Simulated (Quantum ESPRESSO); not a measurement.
# NaF (Villiaumite): pressure against volume, fitted and tested on a withheld row

System: NaF (Villiaumite), 1 Na and 1 F in the cell, space group Fm-3m. From the study “NaF (Villiaumite): phonon deformation potentials, worked out”.

Method: DFT LDA, scalar-relativistic, plane waves, PseudoDojo norm-conserving pseudopotentials (Quantum ESPRESSO 7.5). Settings shared by all rows: cutoff 97 Ry, 8×8×8 k-mesh, fixed occupations, SCF threshold 1.00e-12 Ry.

Each row is one run; the cell is scaled evenly and the fractional positions agree within 0.0002.

The table, with one value held back (times on 4 MPI ranks of Arm Neoverse V1, shared host):

| volume (Å³/atom) | pressure (GPa) | time |
| --- | --- | --- |
| 10.722 | 4.381 | 3.9 s |
| 11.065 | ? | 3.9 s |
| 11.407 | -0.007 | 4.1 s |
| 11.749 | -1.699 | 4.2 s |
| 12.091 | -3.125 | 4.2 s |

Fit the rows given and predict the pressure at volume = 11.065 Å³/atom.

**Law.** The bulk modulus is B = −dP/d ln V, and it changes with volume, so the pressure is fitted as a parabola in u = ln(V/11.407). In symbols, P = c0 + c1 u + c2 u², with pressure in GPa.

**Fit.** Least squares on 4 rows gives c0 = -0.0019181, c1 = -61.9075 and c2 = 142.942.

| volume (Å³/atom) | u | computed | fit | computed − fit |
| --- | --- | --- | --- | --- |
| 10.722 | -0.061929 | 4.381 | 4.3802 | 0.0008 |
| 11.407 | 0 | -0.007 | -0.0019 | -0.0051 |
| 11.749 | 0.029541 | -1.699 | -1.7060 | 0.0070 |
| 12.091 | 0.058234 | -3.125 | -3.1223 | -0.0027 |

At V = 11.407, where u = 0, the slope gives B = −dP/d ln V = 61.9 GPa. The fit crosses zero pressure at u = -3.1e-5, V = 11.41 Å³/atom.

**Prediction.** At volume = 11.065 Å³/atom, u = -0.03044, so the law predicts 2.0150 GPa. The computed value is 1.999 GPa, 0.0160 below the prediction (0.8 % of it). The row lies between fitted rows, so this is an interpolation.

[Hosts, paths, dates, database ids (printed as entryN), source tags and the programs' standing remarks are cut or masked in the printed files.]
